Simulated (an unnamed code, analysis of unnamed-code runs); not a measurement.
# Calculated records

## A hop of Cs in Cs2HgF4 (I4/mmm), charge 0

The cell holds 27 atoms: 7 Cs, 4 Hg and 16 F. Its edges and angles: a = 9.307 Å, b = 9.307 Å, c = 7.859 Å, α = 107.2°, β = 107.2°, γ = 90.0°. It derives from Cs2HgF4 (space group I4/mmm). Nearest the centre at fractional (0.750, 0.750, 0.998): Cs22 at 1.90 Å, F21 at 2.48 Å, F13 at 2.49 Å, F26 at 2.50 Å, F27 at 2.50 Å, Hg3 at 3.26 Å, Hg17 at 3.26 Å, Hg10 at 3.26 Å.

```
method                                  : plane-wave PAW DFT, PBEsol; relaxation of all atoms of a defect supercell (and 2 further levels or steps)
program                                 : unnamed code
settings of one run                     : cutoff 420 eV, 1×1×1 k-mesh, hop length ideal 4.06984 Å
cost                                    : 4 runs, 12 min in all on 4 threads of Intel Xeon Platinum 8488C (Sapphire Rapids), shared host (the runs of this entry)
notes                                   : The run is spin-polarised, with a total moment of 1.00 μB a cell (absolute 1.11). One k-point samples the zone, so gaps and level spacings can miss the band edges. Limits: one k-point off the zone centre stands for the whole zone; periodic copies of the defect are only 7.9 Å apart; PBEsol makes the gap too small and tends to spread out bound carriers; spin–orbit coupling, which can matter with heavy atoms, is left out.
barrier forward                         : 0.85 eV
barrier backward                        : 0.85 eV
end less start                          : 0.00 eV
hop length                              : 3.74 Å
band iterations, as the log counts them : 11
```

The top of the band lies 0.85 eV above the start and 0.85 eV above the end, which are alike in energy and neighbours. In the end relaxations the farther half of the atoms moved by 0.11 Å r.m.s. or more, so the host itself may distort at this sampling, and part of the barrier may belong to that.

[Logs are printed without paths, hosts, clocks, repeated set-up lines and the standing remarks that a program may print on its own settings, such as how far it seeks lower states.]

[Hosts, paths, dates, database ids (printed as entryN), source tags and the programs' standing remarks are cut or masked in the printed files.]
